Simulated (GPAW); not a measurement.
# TiO2 (Rutile): what the settings do to the optical spectrum, part 2 of 2

How far do the settings move the optical read-outs of TiO2 (Rutile)?

GPAW 26.7.0; DFT, PBE, plane-wave PAW (GPAW data sets), scalar-relativistic, RPA, optical limit.

So far, electronic dielectric constant ε∞, mean over x, y and z (by symmetry where fewer were run): step 4 (dielectric function, RPA) 6.97.

### Step 8. Scissors of 1.6 eV

Contents of df.py:

```python
from gpaw.response.df import DielectricFunction

df = DielectricFunction('full.gpw', frequencies={'type': 'nonlinear', 'domega0': 0.03, 'omega2': 8},
                        ecut=50,
                        eta=0.15,
                        nbands=54,
                        eshift=1.6,
                        txt='df.txt')
for direction in ['x', 'z']:
    df.get_dielectric_function(xc='RPA', direction=direction, filename=f'df_{direction}.csv')
```

Launch:

```console
$ OMP_NUM_THREADS=1 python df.py
```

Numbers of over 12 decimals in the logs are rounded to 6 here.

What it wrote:

```text
Using integrator: PointIntegrator
NonLinearFrequencyDescriptor(from 0.000 to 86.247 eV, 527 points)
Nonperiodic BCs:  [False False False]
Using integrator: PointIntegrator
NonLinearFrequencyDescriptor(from 0.000 to 86.247 eV, 527 points)
Nonperiodic BCs:  [False False False]

Calculating chi0 body with:
    Ground state adapter containing:
    Number of spins: 1
    Number of kpoints: 360
    Number of irreducible kpoints: 78
    Number of completely occupied states: 24
    Number of partially occupied states: 24

    Linear response parametrization:
    q_c: [0.0, 0.0, 0.0]
[...]
Calculating chi0 optical extensions with:
    Ground state adapter containing:
    Number of spins: 1
    Number of kpoints: 360
    Number of irreducible kpoints: 78
    Number of completely occupied states: 24
    Number of partially occupied states: 24

    Linear response parametrization:
    Number of frequency points: 527
    Planewave cutoff: 50.0
    Number of bands: 54
    Number of planewaves: 47
    Broadening (eta): 0.15
Integrating chi0 head and wings.

Symmetries of q_c:
    Direct symmetries (Uq -> q): 8
    Indirect symmetries (TUq -> q): 0
In total 8 allowed symmetries.

78 groups of equivalent kpoints. 78.333333% reduction.

Integral kind: spectral function wings
```

Wall time 18 s (1 thread of Intel Xeon Platinum 8375C at 2.90GHz (Ice Lake), shared host); peak memory 0.29 GiB.

Numbers from this step:

- electronic dielectric constant ε∞, mean over x, y and z (by symmetry where fewer were run): 5.579

The runs together, line E ∥ x. The Im ε, E ∥ x by photon energy; read off at these points:

| photon energy (eV) | base run | scissors of 1.6 eV |
| --- | --- | --- |
| 0.00 | 0 | 0 |
| 0.50 | 0.0427 | 0.0148 |
| 1.00 | 0.0970 | 0.0311 |
| 1.50 | 0.187 | 0.0510 |
| 2.00 | 0.413 | 0.0778 |
| 2.50 | 1.41 | 0.119 |
| 3.00 | 6.86 | 0.191 |
| 3.50 | 7.36 | 0.363 |
| 3.94 | 7.64 | 0.892 |
| 4.00 | 7.59 | 1.05 |
| 4.50 | 7.40 | 5.89 |
| 5.00 | 5.30 | 7.27 |
| 5.50 | 3.79 | 7.59 |
| 5.56 | 3.76 | 7.66 |
| 6.00 | 3.32 | 7.26 |
| 6.50 | 3.70 | 5.65 |
| 7.00 | 5.22 | 3.85 |
| 7.50 | 5.67 | 3.33 |
| 8.00 | 5.04 | 3.72 |
| 8.50 | 3.55 | 4.88 |
| 9.00 | 2.02 | 5.34 |
| 9.15 | 1.88 | 5.79 |
| 9.50 | 1.86 | 5.19 |
| 10.00 | 1.63 | 3.76 |
| 10.50 | 1.39 | 2.27 |
| 11.00 | 1.24 | 1.97 |
| 11.50 | 1.24 | 1.75 |
| 12.00 | 1.19 | 1.40 |
| 12.50 | 1.14 | 1.29 |
| 13.00 | 1.57 | 1.19 |
| 13.50 | 1.38 | 1.22 |

ε∞ goes from 6.97 to 5.58, at about the same cost with the bands' step included (this step alone took 18 s, against 20 s).

The most distinct maxima of the Im ε, E ∥ x (base run) lie at 3.94 and 7.55 eV, the highest at 3.94 eV. 

### Step 9. Scissors of 2 eV

df.py: that of step 8 with these lines changed.

```diff
@@ -6,3 +6,3 @@
                         nbands=54,
-                        eshift=1.6,
+                        eshift=2.0,
                         txt='df.txt')
```

Launch:

```console
$ OMP_NUM_THREADS=1 python df.py
```

What it wrote:

```text
Using integrator: PointIntegrator
NonLinearFrequencyDescriptor(from 0.000 to 86.247 eV, 527 points)
Nonperiodic BCs:  [False False False]
Using integrator: PointIntegrator
NonLinearFrequencyDescriptor(from 0.000 to 86.247 eV, 527 points)
Nonperiodic BCs:  [False False False]

Calculating chi0 body with:
    Ground state adapter containing:
    Number of spins: 1
    Number of kpoints: 360
    Number of irreducible kpoints: 78
    Number of completely occupied states: 24
    Number of partially occupied states: 24

    Linear response parametrization:
    q_c: [0.0, 0.0, 0.0]
[...]
Calculating chi0 optical extensions with:
    Ground state adapter containing:
    Number of spins: 1
    Number of kpoints: 360
    Number of irreducible kpoints: 78
    Number of completely occupied states: 24
    Number of partially occupied states: 24

    Linear response parametrization:
    Number of frequency points: 527
    Planewave cutoff: 50.0
    Number of bands: 54
    Number of planewaves: 47
    Broadening (eta): 0.15
Integrating chi0 head and wings.

Symmetries of q_c:
    Direct symmetries (Uq -> q): 8
    Indirect symmetries (TUq -> q): 0
In total 8 allowed symmetries.

78 groups of equivalent kpoints. 78.333333% reduction.

Integral kind: spectral function wings
```

It took 19 s on 1 thread; peak memory 0.29 GiB.

Numbers from this step:

| Item | Value |
| --- | --- |
| electronic dielectric constant ε∞, mean over x, y and z (by symmetry where fewer were run) | 5.339 |

The runs together, line E ∥ x. The Im ε, E ∥ x by photon energy; read off at these points:

| photon energy (eV) | base run | scissors of 2 eV |
| --- | --- | --- |
| 0.00 | 0 | 0 |
| 0.50 | 0.0427 | 0.0120 |
| 1.00 | 0.0970 | 0.0251 |
| 1.50 | 0.187 | 0.0406 |
| 2.00 | 0.413 | 0.0605 |
| 2.50 | 1.41 | 0.0886 |
| 3.00 | 6.86 | 0.133 |
| 3.50 | 7.36 | 0.216 |
| 3.94 | 7.64 | 0.392 |
| 4.00 | 7.59 | 0.438 |
| 4.50 | 7.40 | 1.44 |
| 5.00 | 5.30 | 6.88 |
| 5.50 | 3.79 | 7.39 |
| 6.00 | 3.32 | 7.62 |
| 6.50 | 3.70 | 7.44 |
| 7.00 | 5.22 | 5.33 |
| 7.50 | 5.67 | 3.81 |
| 8.00 | 5.04 | 3.34 |
| 8.50 | 3.55 | 3.72 |
| 9.00 | 2.02 | 5.22 |
| 9.50 | 1.86 | 5.66 |
| 10.00 | 1.63 | 5.04 |
| 10.50 | 1.39 | 3.56 |
| 11.00 | 1.24 | 2.04 |
| 11.50 | 1.24 | 1.87 |
| 12.00 | 1.19 | 1.65 |
| 12.50 | 1.14 | 1.40 |
| 13.00 | 1.57 | 1.26 |
| 13.50 | 1.38 | 1.27 |

ε∞ goes from 6.97 to 5.34, at about the same cost with the bands' step included (this step alone took 19 s, against 20 s).

The most distinct maxima of the Im ε, E ∥ x (base run) lie at 3.94 and 7.55 eV, the highest at 3.94 eV. 

### Step 10. The ladder

Times include the step that made the bands; memory is that of the last step alone.

Times are for 1 thread of Intel Xeon Platinum 8375C at 2.90GHz (Ice Lake), shared host. Results by setting:

| no. | run | electronic dielectric constant ε∞, mean over x, y and z (by symmetry where fewer were run) | time | memory (GiB) |
| --- | --- | --- | --- | --- |
| 1 | dielectric function, RPA | 6.974 | 1.7 min | 0.29 |
| 2 | scissors of 0.4 eV | 6.536 | 1.7 min | 0.29 |
| 3 | scissors of 0.8 eV | 6.168 | 1.7 min | 0.29 |
| 4 | scissors of 1.2 eV | 5.853 | 1.7 min | 0.29 |
| 5 | scissors of 1.6 eV | 5.579 | 1.7 min | 0.29 |
| 6 | scissors of 2 eV | 5.339 | 1.7 min | 0.29 |

### Step 11. Results

| Quantity | Value |
| --- | --- |
| electronic dielectric constant ε∞, mean over x, y and z (by symmetry where fewer were run) (RPA) | 6.97 |

**Reading.** ε∞ moves most in “scissors of 2 eV” (-23 %), “scissors of 1.6 eV” (-20 %) and “scissors of 1.2 eV” (-16 %). On the mesh the gap is 1.89 eV and the least direct gap 1.89 eV. Across the runs of step 10 the electronic dielectric constant ε∞, mean over x, y and z (by symmetry where fewer were run) runs from 5.34 (scissors of 2 eV) to 6.97 (dielectric function, RPA). Excitons and phonon-assisted transitions are missing; PBE gaps are as a rule too small, which pulls the onset down and ε∞ up. In this version of GPAW the matrix elements of the optical limit are incomplete, which can lower ε − 1 by up to a tenth where first-row anions or d states rule, and shift it by more in d metals. In the base run the sum runs over mesh points 0.23 Å⁻¹ apart with no interpolation, so peaks are partly noise of the mesh and static values carry its error.

[Machine, clock and banner lines and Python warnings are left out of the logs.]

[Logs are printed without paths, hosts, clocks, repeated set-up lines and the standing remarks that a program may print on its own settings, such as how far it seeks lower states.]

[Hosts, paths, dates, database ids (printed as entryN), source tags and the programs' standing remarks are cut or masked in the printed files.]
